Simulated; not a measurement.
# SrO (Fm-3m): Cl_O, q = +1, part 2 of 2

One charge state (+1) of a substitutional impurity in SrO (Fm-3m), run in a cell of 54 host atoms with 1 O taken out and 1 Cl put in.

Plane-wave PAW DFT, r2SCAN; relaxation and single points of a defect supercell at fixed charge in a uniform background.

So far: The structure; Relaxation, r2SCAN.

**3. Levels and charges at this geometry**

Level of this step: plane-wave PAW DFT, r2SCAN; single point of a charged defect supercell on the structure relaxed with r2SCAN; PAW set soft_1.

The relaxed structure is kept and the sampling changed to a 2×2×2 shifted mesh. This run also reports how far each state near the gap is spread.

The sampling is now a 2×2×2 shifted mesh.

Input file qp1.point/input.yaml:

```yaml
crystal:
  checkpoint: "../qp1.relax.run"
  host: checkpoint
total_charge: 1
basis:
  ecutwfc: 500
  xc_grid: 2
hamiltonian:
  xc: r2scan
  pseudopotentials: { kind: paw, paw: { folder: soft_1 } }
kpoints:
  mp_grid: { grid: [2, 2, 2], shift: [0.5, 0.5, 0.5] }
scf:
  occupations: { method: fermi_dirac, width: 0.01 }
  max_iter: 60
output:
  forces: true
  eigenvalues: true
  charged_corrections:
    epsilon: 3.86
    static_epsilon: 21.43
    defect_position: [0.666667, 0.666667, 0.333333]
  eigenstates: { localisation: true }
  populations: true
  band_densities: [{ bands: [v1, v1] }, { bands: [c1, c1] }]
  write_density: true
  write_potential: true
  volumetric_format: npy
  elf: true
checkpoint:
  read: "../qp1.relax.run"
  write: "../qp1.point.run"
  compress: false
  write_wavefunctions: false
  write_every: 100000
```

Run with:

```sh
$ dft run input.yaml --threads 4 --pin off --max-ram 15073MiB --backend cpu --events-out ev --progress --plain --runs-dir out
```

Numbers of over 12 decimals in the logs are rounded to 6 here.

What it wrote:

```text
[...]
crystal.checkpoint: the structure is that of <dir>, a `relax` run, at its step 5: its result, under r2scan at a charge of 1 e; 54 atoms read, 0 with a starting moment; crystal.structure_sha256 for this input is
[...]
Crystal: 54 atoms, lattice volume = 927.516 Å³
Basis set: ecut = 500 eV, 23505 PW (Γ), exchange–correlation on 160×160×160 points (8 copies of the dense FFT grid, shifted against one another)
Bands: 270, of which v1, the nominal top of the filled ones, is band 216 counted from 1 (215 counted from 0)
Symmetry: 1 space group operations
[...]
k-points: 4 of 8 (time reversal used)
[...]
Stability of the state it starts from, as read at its close in the unpolarized treatment: not read negative (Ritz values of 1 − χ₀K, real part plus size of imaginary part, from 0.98 to 1.5, by its mixing steps under no symmetry)
[...]
SCF iter   1: F=—  HF=-111956.568135 eV  |F-HF|=—  |Δ(HF+E_count)|=         —  Δρ=5.58e-4  dr2=3.09e-3  dr2_τ=1.62e-4  ethr=3.72e-7  ⟨swp⟩=11.8  Hψ=10629  notcnv=0  defer=29
eigensolver tolerance schedule calibrated: the retry pair's looser diagonalisation under-reported the residual by θ = 0.48 (0.12/decade); [...]
[...]
SCF iter   2: F=—  HF=-111956.567523 eV  |F-HF|=—  |Δ(HF+E_count)|=   6.12e-4  Δρ=2.76e-4  dr2=3.28e-4  dr2_τ=1.25e-4  ethr=3.72e-7  ⟨swp⟩=2.0  Hψ=1986  notcnv=0  defer=39
[...]
SCF iter   6: F=-111956.569210 eV  HF=-111956.569210 eV  |F-HF|=1.82e-8  |Δ(HF+E_count)|=   9.57e-8  Δρ=2.49e-6  dr2=4.17e-8  dr2_τ=7.43e-9  ethr=1.55e-11  ⟨swp⟩=17.5  Hψ=10318  notcnv=0
SCF 1 converged in 6 iterations: F = -111956.569210 eV  dr2 = 4.17e-8
[...]
SCF converged after 6 iterations
Free energy (F): -111956.569210 eV
[...]
Internal energy: -111956.569210 eV  (E = F + TS)
E sigma→0 (E₀):  -111956.569210 eV
Fermi energy:    9.621388 eV
[...]
--- Forces (eV/Å), atoms counted from 1 ---
  atom   1  Sr    -0.00559300    -0.00608238    -0.00031739
  atom   2  O     -0.00082140    -0.00115501     0.00096925
  [... 7 atoms left out ...]
  atom  10  O     -0.00369272     0.00330482     0.00013714
  [... 16 atoms left out ...]
  atom  27  Sr     0.00039237    -0.00076277     0.01195644
  [... 3 atoms left out ...]
  atom  31  Sr    -0.00003370     0.01233817    -0.00094336
  [... 1 atom left out ...]
  atom  33  Sr    -0.01212760     0.00086709     0.00058872
  [... 9 atoms left out ...]
  atom  43  Sr     0.01228039    -0.00082300    -0.00098083
  [... 1 atom left out ...]
  atom  45  Sr     0.00047801    -0.01158896     0.00069160
  atom  46  O     -0.00503736    -0.00087396    -0.00427036
  [... 1 atom left out ...]
  atom  48  O     -0.00009605     0.00312540    -0.00346542
  atom  49  Sr     0.00070456     0.00045638    -0.01324625
  [... 2 atoms left out ...]
  atom  52  Cl    -0.00024411     0.00027428    -0.00033013
  [... 2 atoms left out ...]
  max |Σ_I F_I| component: 2.37e-3 eV/Å
--- Charged-cell corrections in eV (Makov–Payne, q = +1.000 e, ε = 3.860 of the electrons, 21.430 with the ions) ---
[...]
E_corr1          = +0.552417  (monopole, q²α_M/2εL)
  F Makov-Payne    = n/a  (the rows are of the electrons' constant alone; dft place-levels tells what screens the charge)
[...]
--- Band table (eV) ---
[...]
[... further k-points left out ...]
--- Löwdin populations: 54 sites ---
  site symbol       q [e]
     0     Sr      8.3300
     1      O      7.3792
  [... 7 atoms left out ...]
     9      O      7.3715
  [... 16 atoms left out ...]
    26     Sr      8.3248
  [... 3 atoms left out ...]
    30     Sr      8.3248
  [... 1 atom left out ...]
    32     Sr      8.3248
  [... 9 atoms left out ...]
    42     Sr      8.3248
  [... 1 atom left out ...]
    44     Sr      8.3248
    45      O      7.3714
  [... 1 atom left out ...]
    47      O      7.3715
    48     Sr      8.3248
  [... 2 atoms left out ...]
    51     Cl      7.6769
  [... 2 atoms left out ...]
  spilling = 0.017885 (of n_electrons = 432.000000)
--- Band densities, each state counted as filled ---
  window                                       electrons  max residual (eV)  cut levels
  bands: [v1, v1]                               2.000000             1.8e-9           1
  bands: [c1, c1]                               2.000000             1.3e-4           1
```

Wall time 2.6 min (4 threads of Arm Neoverse V1, shared host); peak memory 5.6 GiB.

Under r2SCAN at a 2×2×2 shifted mesh the largest force component on this structure is 0.01 eV/Å.

States next to the filling edge at the first k-point, on the run's own zero (eigenstates.tsv). The participation number counts the atoms that a state is spread over, of 54; bands count from 0.

```tsv
spin	band	energy (eV)	occupation	participation	largest share on	share
both	210	7.516	2.00	20.6	O26	0.07
both	211	7.533	2.00	19.5	O6	0.09
both	212	7.533	2.00	19.5	O44	0.09
both	213	7.534	2.00	19.0	O18	0.08
both	214	7.610	2.00	20.0	O18	0.07
both	215	7.610	2.00	20.0	O28	0.07
both	216	11.856	0.00	48.8	Cl52	0.03
both	217	11.856	0.00	48.8	Cl52	0.03
both	218	11.923	0.00	46.6	Cl52	0.04
both	219	12.318	0.00	48.1	Cl52	0.03
both	220	12.318	0.00	48.1	Cl52	0.03
```

Under r2SCAN at the first k-point of a 2×2×2 shifted mesh, the highest filled state is spread over 20 of 54 atoms, and the lowest empty one, 4.25 eV above it, is spread over 49 of 54 atoms.

Valence electrons by atom (Löwdin), nearest atoms first, with the excess over far atoms of the same element, which can also hold differences between inequivalent host sites (the log counts sites from 0):

```tsv
atom	distance from the centre (Å)	electrons	excess
Cl52	0.00	7.677	-
Sr27	2.79	8.325	-0.005
Sr45	2.79	8.325	-0.005
Sr43	2.79	8.325	-0.005
Sr33	2.79	8.325	-0.005
Sr31	2.79	8.325	-0.005
Sr49	2.79	8.325	-0.005
O48	3.64	7.371	-0.003
```

Smooth density of the highest filled band in the ac plane at fractional y = 0.667, through the centre, with atoms of O and Cl within 0.45 Å of it.

Ten steps, logarithmic in the rise over the least value, from '0' (0.00 Å⁻³) to '9' (0.11 Å⁻³), each cell a mean:
```
7642000024898420000158742000135
4432100001477531000025642100012
1111000000134321000002332100000
0000000000001110000000010000000
0000000010000000011100000012221
2000001122210000124431000013454
5200001245531000125763000013588
9741000247874100014787410001479
9974100025775210000268742000136
5764210002344210000025642100002
2343210000111100000002332100000
0111100000000000000000010000000
0000001111000000000000000001110
1000001343200000000000000012343
4100001367510000000000000002477
7531000258864100000000000001368
8853100013787310000000000000024
4653100000355420000000000000001
1232100000023210000000000000000
0000000000000100000000000000000
0000001221100000011100000000010
1000012455310000124431000001222
5310012478731000125773000001356
8631001369984200014787310001257
```
Columns run along a (10.9 Å), rows up along c (10.9 Å). Atoms in or near the plane, at fractional coordinates: O at (0.00, 0.00), O at (0.00, 0.33), O at (0.00, 0.67), O at (0.33, 0.00), O at (0.33, 0.33), O at (0.33, 0.67), O at (0.67, 0.00), Cl at (0.67, 0.33), O at (0.67, 0.67).

Smooth density of the lowest empty band in the ac plane at fractional y = 0.667, through the centre, with atoms of O and Cl within 0.45 Å of it.

Ten steps, logarithmic in the rise over the least value, from '_' (0.24 × 1e-3 Å⁻³) to '@' (4.12 × 1e-3 Å⁻³), each cell a mean:
```
##**++**##%%%%##++**##**++++##%%%%##****%%##++==**%%%%%%##++##
++++****##%%@@%%##**++==--++##%%@@@@%%####**++++**%%@@@@%%##**
****####%%@@@@@@%%##********##%%@@@@@@%%%%##****##%%@@@@@@%%##
%%%%%%%%@@@@@@@@%%%%%%%%%%%%%%%%%%%%@@@@@@%%%%%%%%%%%%@@@@@@%%
##%%@@@@@@@@%%%%######%%@@@@@@%%%%####%%%%%%@@@@@@%%%%########
**##%%@@@@@@%%##******##%%@@@@@@%%**++**####%%@@@@@@%%**++++++
++++**%%%%%%##**++++**++**%%@@@@%%**==++####**##%%%%%%**++--==
%%**++**%%%%##**++##%%##++**##%%##**==**%%%%****##%%%%##++++##
##++--++##%%%%##****##**--==**%%%%##++++%%%%**++**%%%%%%**++**
++====++##%%@@@@%%**++--__==##%%@@@@%%**++++====**%%@@@@%%##++
********##%%@@@@@@%%##******##%%@@@@@@%%##**++++**%%@@@@@@%%##
%%%%%%%%%%%%@@@@@@%%%%%%%%%%%%@@@@@@@@@@@@%%%%####%%%%@@@@%%%%
%%%%@@@@@@%%%%########%%@@@@@@@@@@@@@@@@@@@@%%@@%%%%%%########
**##%%@@@@%%##**++++++**%%@@@@@@@@@@@@@@@@%%%%@@@@%%##**++++++
****##%%@@%%##**++++**++**%%@@@@@@@@@@%%@@%%%%%%@@%%%%**==++**
%%##**##%%@@%%##**%%%%%%++**%%@@@@@@@@@@%%%%%%@@@@@@%%##++**%%
%%******%%@@@@%%####%%##++==##%%@@%%%%%%%%%%@@@@@@@@@@%%##++##
++====**##%%@@@@%%**++++====**%%%%@@%%%%%%@@@@@@@@@@@@@@%%##++
******####%%@@@@@@%%##******##%%%%@@@@%%@@@@@@@@@@@@@@@@@@%%##
%%%%%%%%%%%%%%%%%%%%%%%%%%%%%%%%%%%%%%%%@@@@@@@@@@@@@@@@@@%%%%
##%%@@@@@@%%##########%%@@@@@@%%%%######%%%%@@@@@@@@%%%%######
**##%%@@@@%%##**++++++**%%@@@@@@%%**++==++**%%@@@@@@%%##++====
****##%%@@%%##++--++**++**##%%%%%%**==++##**++##%%@@%%**--__++
%%**++##%%%%##++==**####++**##%%%%**++**%%%%++++##%%%%**==++##
```
Columns run along a (10.9 Å), rows up along c (10.9 Å). Atoms in or near the plane, at fractional coordinates: O at (0.00, 0.00), O at (0.00, 0.33), O at (0.00, 0.67), O at (0.33, 0.00), O at (0.33, 0.33), O at (0.33, 0.67), O at (0.67, 0.00), Cl at (0.67, 0.33), O at (0.67, 0.67).

ELF in the ac plane at fractional y = 0.667, through the centre, with atoms of O and Cl within 0.45 Å of it. It is the smooth field of the valence electrons, not physical close to the nuclei.

Ten even steps from '0' (0.02) to '9' (0.86), each cell a mean:
```
7897200379779830016887985100488
8987200026899840001589985100037
4554100001356520000025553100002
0000000000000000000000000000000
0000000222100000012210000001222
6200002677641000157775100004777
9840003799985100169999720004899
5884001697579610058856972003796
7897200379779830016887985100488
9997200026899841001589985100037
4554100001356530000135653100001
0010000000001100000000110000000
0000000222100000145541000001222
6200002677641000489998400014787
9840003799986200499989961015899
5884001697579620289845995104896
7896200279779840049975898301588
9987200026899841003899998400147
4554100001356520000258887300002
0010000000001000000001232000000
0000000222100000013320000001332
6200002678641000157875200014788
9840003799985100169989730015898
5884002697579610058856972003896
```
Columns run along a (10.9 Å), rows up along c (10.9 Å). Atoms in or near the plane, at fractional coordinates: O at (0.00, 0.00), O at (0.00, 0.33), O at (0.00, 0.67), O at (0.33, 0.00), O at (0.33, 0.33), O at (0.33, 0.67), O at (0.67, 0.00), Cl at (0.67, 0.33), O at (0.67, 0.67).

From the caveats of place-levels on the r2SCAN run of this state at a 2×2×2 shifted mesh, each cut to its opening words:

- charge +1: how wide its charge is, is not read beside other atoms or cores, and a band state would take no correction
- charge +1: its alignment with the host at atomic sites is doubtful: the cell is too small to show whether the defect's potential has decayed: take a larger one

**4. What came out**

```yaml
charge: +1
total_moment: none, the run has no spin polarisation
energy_gained_in_the_first_finished_relaxation_of_this_state_as_set_up: 2.25 eV, from the randomly displaced start
largest_displacement_from_the_ideal_sites: 0.21 Å
neighbours_of_cl52: Sr 2.79, Sr 2.79, Sr 2.79, Sr 2.79, Sr 2.79, Sr 2.79 Å
move_of_cl52_off_its_site: 0.00 Å
highest_filled_state_at_the_first_k_point: spread over 20 of 54 atoms
lowest_empty_state_at_the_first_k_point: 4.25 eV above it, spread over 49 of 54 atoms
```

**Reading.** At charge +1 the cell relaxes by 2.25 eV from its start (a figure that depends in part on that start) in its first finished relaxation; after the last one (r2SCAN) atoms stand up to 0.21 Å from the ideal sites; at the first k-point the highest filled state is spread over 20 of 54 atoms and the lowest empty one lies 4.25 eV above it. place-levels (r2SCAN) holds charge +1 at 0 μB, and puts (+1/0) at 3.84 eV (with band filling) above the valence top, with a gap of 3.80 eV. The energy fell by 2.251 eV from the randomly displaced start; against the sites as typed, Sr27 ends farthest off, by 0.21 Å, once the mean shift is taken out. Against a neutral run at the same places, place-levels reads the difference in charge as wide (3.91 Å where it is widest against the cell, wide from 1.55 Å); the carrier so read can be that of either run. Limits: r2SCAN makes the gap too small and tends to spread out bound carriers.

[Logs are printed without paths, hosts, clocks, repeated set-up lines and the standing remarks that a program may print on its own settings, such as how far it seeks lower states.]

[Hosts, paths, dates, database ids (printed as entryN), source tags and the programs' standing remarks are cut or masked in the printed files.]

[A defect's name tells the site on which it was built; relaxed atoms can leave that site.]

[For some hosts the program warned that the k-mesh of the response run may be too coarse for force constants and the static dielectric constant; such warnings are not shown here.]
